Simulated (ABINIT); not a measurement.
# A GW chain in ABINIT: Li2O (Fm-3m), part 3 of 3

How does a plane-wave GW calculation on Li2O (Fm-3m) run from the first input to the gap?

ABINIT 10.8.3; LDA and many-body steps on it, plane waves. Known limits of the many-body steps: not at the basis limit; coarse k mesh.

So far. Step 3 (Bands along the symmetry lines): The gap is 4.840 eV, as in the run before at this level. Step 4 (Empty states on the mesh, 4×4×4 mesh, 28 bands): On this mesh the gap is 4.840 eV.

## (5) Screening, 4×4×4 mesh, 24 bands, screening to 108.8 eV

The RPA dielectric matrix is built and inverted for each q.

This step: RPA screening on LDA, plane waves, norm-conserving pseudopotentials.

The input, run.abi:

```
acell 3*1.0 Angstrom
rprim 
  -0.000000000000 2.305000000000 2.305000000000
  2.305000000000 0.000000000000 2.305000000000
  2.305000000000 2.305000000000 -0.000000000000
ntypat 2
znucl 3 8
natom 3
typat 1 1 2
xred 
  0.250000000000 0.250000000000 0.250000000000
  0.750000000000 0.750000000000 0.750000000000
  0.000000000000 0.000000000000 0.000000000000
pp_dirpath "pseudos"
pseudos "Li.upf, O.upf"
ecut 36
ngkpt 4 4 4
nshiftk 1
shiftk 0 0 0
kptopt 1
chksymbreak 0
istwfk *1
occopt 1
irdwfk 1
optdriver 3
nband 24
ecuteps 4
inclvkb 2
awtr 1
symchi 1
indata_prefix "in"
outdata_prefix "out"
tmpdata_prefix "tmp"
```

Command:

```
$ OMP_NUM_THREADS=1 mpirun -n 4 abinit run.abi > log
```

Numbers of over 12 decimals in the logs are rounded to 6 here.

Log:

```text
.Version 10.8.3 of ABINIT. v10.8.2 released Aug 2026.

 Symmetries : space group Fm -3 m (#225); Bravais cF (face-center cubic)
[... echo of the input left out ...]
== DATASET  1 ==================================================================
-   mpi_nproc: 4, omp_nthreads: 1 (-1 if OMP is not activated)

--- !DatasetInfo
iteration_state: {dtset: 1, }
dimensions: {natom: 3, nkpt: 8, mband: 24, nsppol: 1, nspinor: 1, nspden: 1, mpw: 1724, }
cutoff_energies: {ecut:  36.0, pawecutdg:  -1.0, }
electrons: {nelect:   1.20000000E+01, charge:   0.00000000E+00, occopt:   1.00000000E+00, tsmear:   1.00000000E-02, }

 SCREENING: Calculation of the susceptibility and dielectric matrices

 Based on a program developped by R.W. Godby, V. Olevano, G. Onida, and L. Reining.
 Incorporated in ABINIT by V. Olevano, G.-M. Rignanese, and M. Torrent.
.Using double precision arithmetic ; gwpc =  8

[... cell and pseudopotentials left out ...]
--------------------------------------------------------------------------------

 ==== K-mesh for the wavefunctions ====
 Number of points in the irreducible wedge :     8
[... list of points left out ...]
 Together with 48 symmetry operations and time-reversal symmetry
 yields    64 points in the full Brillouin Zone.

 ==== Q-mesh for the screening function ====
 Number of points in the irreducible wedge :     8
[... list of points left out ...]
 Together with 48 symmetry operations and time-reversal symmetry
 yields    64 points in the full Brillouin Zone.

 setmesh: FFT mesh size selected  =    24x   24x   24
          total number of points  =        13824

 vcoul_init : cutoff-mode = AUXILIARY_FUNCTION
 q-points for optical limit:   1
     1)      0.000010    0.000020    0.000030

- screening: taking advantage of time-reversal symmetry
- Maximum band index for partially occupied states nbvw = 6
- Remaining bands to be divided among processors   nbcw = 18
- Number of bands treated by each node ~4

 Number of electrons calculated from density =   12.0000; Expected =   12.0000
 average of density, n =  0.072601
 r_s =    1.4870
 omega_plasma =   25.9912 [eV]

 calculating chi0 at frequencies [eV] :
  1    0.000000E+00    0.000000E+00
  2    0.000000E+00    2.599121E+01

--------------------------------------------------------------------------------
  q-point number  1        q = ( 0.000000, 0.000000, 0.000000) [r.l.u.]
--------------------------------------------------------------------------------
[... chi0 elements left out ...]
 For q-point:  0.000010 0.000020 0.000030
  dielectric constant =   2.8207
  dielectric constant without local fields =   3.0526

  Average fulfillment of the sum rule on Im[epsilon] for q-point    1 :     32.12  [%]
[... wings left out ...]
  q-point number  2        q = ( 0.250000, 0.000000, 0.000000) [r.l.u.]
--------------------------------------------------------------------------------
[... chi0 elements left out ...]
  Average fulfillment of the sum rule on Im[epsilon] for q-point    2 :     55.41  [%]

 [... 6 further q-points ...]
```

Wall time 3.1 s (4 MPI ranks of Arm Neoverse V1, shared host); peak memory 0.29 GiB.

Numbers from this step:

- ε∞ with local fields, on this mesh, along the program's q direction: 2.821
- the same without local fields: 3.053
- plasma frequency: 25.99 eV
- plane waves in the screening matrix: 59

Local fields lower ε∞ by 8 %. On a Γ-centred mesh this coarse the value itself is usually too large, while a short band sum pulls it down.

## (6) Self-energy, 4×4×4 mesh, 24 bands, screening to 108.8 eV

The self-energy is evaluated for the states that the input lists, and the levels follow from it, in one-shot runs by the linearised quasiparticle equation.

This step: G0W0 on LDA, plane waves, norm-conserving pseudopotentials.

Edit run.abi of step 5 so:

```diff
@@ -24,8 +24,17 @@
 irdwfk 1
-optdriver 3
+optdriver 4
 nband 24
+gwcalctyp 0
+ecutsigx 36
+symsigma 1
+nkptgw 2
+kptgw 
+  0.0000000000 0.0000000000 0.0000000000
+  0.5000000000 0.5000000000 0.0000000000
+bdgw 
+  4 10
+  5 9
 ecuteps 4
-inclvkb 2
-awtr 1
-symchi 1
+irdscr 1
+ppmodel 1
 indata_prefix "in"
```

Log:

```text
.Version 10.8.3 of ABINIT. v10.8.2 released Aug 2026.

 Symmetries : space group Fm -3 m (#225); Bravais cF (face-center cubic)
[... echo of the input left out ...]
== DATASET  1 ==================================================================
-   mpi_nproc: 4, omp_nthreads: 1 (-1 if OMP is not activated)

--- !DatasetInfo
iteration_state: {dtset: 1, }
dimensions: {natom: 3, nkpt: 8, mband: 24, nsppol: 1, nspinor: 1, nspden: 1, mpw: 1724, }
cutoff_energies: {ecut:  36.0, pawecutdg:  -1.0, }
electrons: {nelect:   1.20000000E+01, charge:   0.00000000E+00, occopt:   1.00000000E+00, tsmear:   1.00000000E-02, }

 SIGMA: Calculation of the GW corrections

 Based on a program developped by R.W. Godby, V. Olevano, G. Onida, and L. Reining.
 Incorporated in ABINIT by V. Olevano, G.-M. Rignanese, and M. Torrent.
.Using double precision arithmetic ; gwpc =  8

[... cell and pseudopotentials left out ...]
--------------------------------------------------------------------------------

 ==== K-mesh for the wavefunctions ====
 Number of points in the irreducible wedge :     8
[... list of points left out ...]
 Together with 48 symmetry operations and time-reversal symmetry
 yields    64 points in the full Brillouin Zone.

 ==== Q-mesh for screening function ====
 Number of points in the irreducible wedge :     8
[... list of points left out ...]
 Together with 48 symmetry operations and time-reversal symmetry
 yields    64 points in the full Brillouin Zone.

 vcoul_init : cutoff-mode = AUXILIARY_FUNCTION
 q-points for optical limit:   1
     1)      0.000010    0.000020    0.000030
 setmesh: FFT mesh size selected  =    36x   36x   36
          total number of points  =        46656

 Number of electrons calculated from density =   12.0000; Expected =   12.0000
 average of density, n =  0.072601
 r_s =    1.4870
 omega_plasma =   25.9912 [eV]

 === KS Band Gaps ===
  >>>> For spin  1
   Minimum direct gap =   5.3066 [eV], located at k-point      :   0.0000  0.0000  0.0000
   Fundamental gap    =   4.8404 [eV], Top of valence bands at :   0.0000  0.0000  0.0000
                                       Bottom of conduction at :   0.5000  0.5000  0.0000
 SIGMA fundamental parameters:
 PLASMON POLE MODEL  1
 number of plane-waves for SigmaX                 1687
 number of plane-waves for SigmaC and W             59
 number of plane-waves for wavefunctions          1687
 number of bands                                    24
 number of independent spin polarizations            1
 number of spinorial components                      1
 number of k-points in IBZ                           8
 number of q-points in IBZ                           8
 number of symmetry operations                      48
 number of k-points in BZ                           64
 number of q-points in BZ                           64
 number of frequencies for dSigma/dE                 9
 frequency step for dSigma/dE [eV]                0.25
 number of omega for Sigma on real axis              0
 max omega for Sigma on real axis  [eV]           0.00
 zcut for avoiding poles [eV]                     0.10

 EPSILON^-1 parameters (SCR file):
 dimension of the eps^-1 matrix on file             59
 dimension of the eps^-1 matrix used                59
 number of plane-waves for wavefunctions          1687
 number of bands                                    24
 number of q-points in IBZ                           8
 number of frequencies                               2
 number of real frequencies                          1
 number of imag frequencies                          1

 matrix elements of self-energy operator (all in [eV])

 Perturbative Calculation

--- !SelfEnergy_ee
iteration_state: {dtset: 1, }
kpoint     : [   0.000,    0.000,    0.000, ]
spin       : 1
KS_gap     :    5.307
QP_gap     :    7.710
Delta_QP_KS:    2.403
data: !SigmaeeData |
     Band     E0 <VxcDFT>   SigX SigC(E0)      Z dSigC/dE  Sig(E)    E-E0       E
        4   0.575 -19.074 -24.686   4.403   0.792  -0.263 -20.031  -0.958  -0.382
        5   0.575 -19.074 -24.686   4.403   0.792  -0.263 -20.031  -0.958  -0.382
        6   0.575 -19.074 -24.686   4.403   0.792  -0.263 -20.031  -0.958  -0.382
        7   5.882 -10.964  -6.079  -3.180   0.848  -0.179  -9.518   1.446   7.328
        8  12.234  -9.780  -3.533  -3.542   0.859  -0.164  -7.456   2.324  14.559
        9  12.234  -9.780  -3.533  -3.542   0.859  -0.164  -7.456   2.324  14.559
       10  12.234  -9.780  -3.533  -3.542   0.859  -0.164  -7.456   2.324  14.559

--- !SelfEnergy_ee
iteration_state: {dtset: 1, }
kpoint     : [   0.500,    0.500,    0.000, ]
spin       : 1
KS_gap     :    6.272
QP_gap     :    8.905
Delta_QP_KS:    2.632
data: !SigmaeeData |
     Band     E0 <VxcDFT>   SigX SigC(E0)      Z dSigC/dE  Sig(E)    E-E0       E
        5  -0.856 -17.100 -22.866   4.293   0.791  -0.265 -18.265  -1.165  -2.021
        6  -0.856 -17.100 -22.866   4.293   0.791  -0.265 -18.265  -1.165  -2.021
        7   5.416  -8.711  -3.876  -3.128   0.859  -0.164  -7.244   1.468   6.884
        8  13.891 -12.976  -5.959  -3.975   0.816  -0.225 -10.493   2.483  16.374
        9  13.891 -12.976  -5.959  -3.975   0.816  -0.225 -10.493   2.483  16.374

== END DATASET(S) ==============================================================
================================================================================

 -outvars: echo values of variables after computation  --------
           etotal      0.0000000000E+00
            nband          24
             nkpt           8
          spgroup         225
 [... the other variables as echoed above ...]

 Calculation completed.
```

It took 2.3 s on 4 MPI ranks; peak memory 0.13 GiB; 8.7 s of CPU time.

This step gave:

```
G0W0 gap on the points computed              : 7.266 eV
starting gap on the mesh                     : 4.840 eV
k of the valence top                         : 0, 0, 0
k of the conduction bottom                   : 0.5, 0.5, 0
Z at the valence top                         : 0.792
Z at the conduction bottom                   : 0.859
least direct G0W0 gap on the computed points : 7.71 eV
```

The gap on the mesh goes from 4.84 eV to 7.27 eV, a correction of +2.43 eV.

Limits: finite bands, cutoff and mesh; coarse k mesh. v1 is the top filled band, c1 the lowest empty one. Levels before and after the correction, in eV, zero at the valence-band top of each column:

|  | conduction bottom | valence top |
| --- | --- | --- |
| Kohn-Sham | 4.84 | 0.00 |
| G0W0 | 7.27 | 0.00 |

|  | level | energy (eV) |
| --- | --- | --- |
| Kohn-Sham | Γ v3-v1 | 0.000 |
| Kohn-Sham | Γ c1 | 5.306 |
| Kohn-Sham | Γ c2-c4 | 11.659 |
| Kohn-Sham | (0.5 0.5 0) v2-v1 | -1.432 |
| Kohn-Sham | (0.5 0.5 0) c1 | 4.840 |
| Kohn-Sham | (0.5 0.5 0) c2-c3 | 13.316 |
| G0W0 | Γ v3-v1 | 0.000 |
| G0W0 | Γ c1 | 7.710 |
| G0W0 | Γ c2-c4 | 14.941 |
| G0W0 | (0.5 0.5 0) v2-v1 | -1.639 |
| G0W0 | (0.5 0.5 0) c1 | 7.266 |
| G0W0 | (0.5 0.5 0) c2-c3 | 16.756 |

## (7) Where the time went

Times are wall times on 4 MPI ranks of Arm Neoverse V1, shared host, good to a factor of about two.

| step | time | share | memory (GiB) |
| --- | --- | --- | --- |
| ground state | 6.6 s | 33 % | 0.33 |
| bands along the symmetry lines | 4.7 s | 24 % | 0.31 |
| empty states on the mesh | 3 s | 15 % | 0.27 |
| screening | 3.1 s | 16 % | 0.29 |
| self-energy | 2.3 s | 12 % | 0.13 |

## (8) Results

- LDA gap: 4.84 eV, indirect
- G0W0 gap on the mesh: 7.27 eV
- GW settings: 4×4×4 mesh, 24 bands, screening to 108.8 eV, Godby-Needs plasmon pole
- known limits: not at the basis limit; coarse k mesh

G0W0 moves the gap on the mesh from 4.84 eV to 7.27 eV (+2.43 eV), with Z of 0.79 and 0.86 at the edges. Local fields lower the RPA ε∞ on this mesh from 3.05 to 2.82; a Γ-centred mesh this coarse tends to raise both, most where the direct gap is narrow, while a short band sum lowers them. Only 2 of the mesh's irreducible points were corrected, so a valley elsewhere could overtake. Bands and cutoff are finite, so the gap is not at the basis limit. The miss can reach some tenths of an eV and take either sign; the mesh is an error of its own. In the G0W0 run levels were corrected at 2 k points alone, so a gap called «on the mesh» is the least over those, and an edge elsewhere would be missed. The 4×4×4 mesh is coarse for this cell, which bears on the long-range parts of exchange and screening.

[Paths, hosts, dates, memory and timing lines, banners, echoed tables and standing remarks are left out of the program output.]

[Logs are printed without paths, hosts, clocks, repeated set-up lines and the standing remarks that a program may print on its own settings, such as how far it seeks lower states.]

[Runs of the session that timed out or met a known fault of the program may be left out.]

[Hosts, paths, dates, database ids (printed as entryN), source tags and the programs' standing remarks are cut or masked in the printed files.]

[G0W0 gaps are taken among the corrected bands and points alone; a level outside them can change the order at an edge.]

[Where the unnamed code stands beside ABINIT at settings called matched, ABINIT's density can come from a denser mesh and the files from another edition; pairs whose starting gaps differed by over 0.03 eV were left out, so agreement reads better than it is.]
